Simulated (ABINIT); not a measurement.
KBr (Fm-3m), treated twice.

Symmetry: Fm-3m, No. 225, cubic system. The conventional cell has a = 6.600 Å, b = 6.600 Å, c = 6.600 Å, α = 90.00°, β = 90.00°, γ = 90.00°. Nearest to K lie 6 Br at 3.30 Å. Nearest to Br lie 6 K at 3.30 Å. Farther neighbours and most contacts between anions are not listed.

```xyz
2
Lattice="0.0000 3.3000 3.3000 3.3000 0.0000 3.3000 3.3000 3.3000 0.0000" Properties=species:S:1:pos:R:3 pbc="T T T"
K     0.0000    0.0000    0.0000
Br    3.3000    3.3000    3.3000
```

The cell and positions come from the Crystallography Open Database and are kept as given unless a step says otherwise.

The first (ABINIT, G0W0 on LDA, norm-conserving files, 4×4×4 mesh, 95 bands, screening to 130.6 eV, Godby-Needs plasmon pole) moved the gap on the mesh from 4.03 eV to 6.78 eV.

Question: What gap does the second give (ABINIT, evGW0 on LDA, norm-conserving files, 4×4×4 mesh, 95 bands, screening to 130.6 eV, Godby-Needs plasmon pole, carried to self-consistency)?

7.18 eV, that is +0.40 eV from the first. Updating the levels in G widens the gap a little.

The many-body steps are scalar-relativistic: spin-orbit coupling is not in them.

Measured cost of this study's runs, whether or not they are used above (ABINIT, LDA, KBr, 2 atoms, cutoff 32 Ha), all on 4 MPI ranks of Arm Neoverse V1, shared host:

| run | k-mesh | bands | screening cutoff | frequencies | runs | wall time |
| --- | --- | --- | --- | --- | --- | --- |
| SCF | 6×6×6 | – | – | – | 1 | 9.2 s |
| states at fixed density | 4×4×4 | 103 | – | – | 1 | 31 s |
| screening | 4×4×4 | 95 | 4.8 Ha | plasmon pole | 1 | 22 s |
| G0W0 self-energy | 4×4×4 | 95 | 4.8 Ha | plasmon pole | 1 | 7.3 s |
| evGW0 self-energy, one cycle | 4×4×4 | 95 | 4.8 Ha | plasmon pole | 3 | 3.2 min each |

Each time is that of one step. Some steps read the files of earlier runs, which need not all be listed here.

[Paths, hosts, dates, memory and timing lines, banners, echoed tables and standing remarks are left out of the program output.]

[Logs are printed without paths, hosts, clocks, repeated set-up lines and the standing remarks that a program may print on its own settings, such as how far it seeks lower states.]

[Runs of the session that timed out or met a known fault of the program may be left out.]

[Hosts, paths, dates, database ids (printed as entryN), source tags and the programs' standing remarks are cut or masked in the printed files.]

[G0W0 gaps are taken among the corrected bands and points alone; a level outside them can change the order at an edge.]

[Where the unnamed code stands beside ABINIT at settings called matched, ABINIT's density can come from a denser mesh and the files from another edition; pairs whose starting gaps differed by over 0.03 eV were left out, so agreement reads better than it is.]
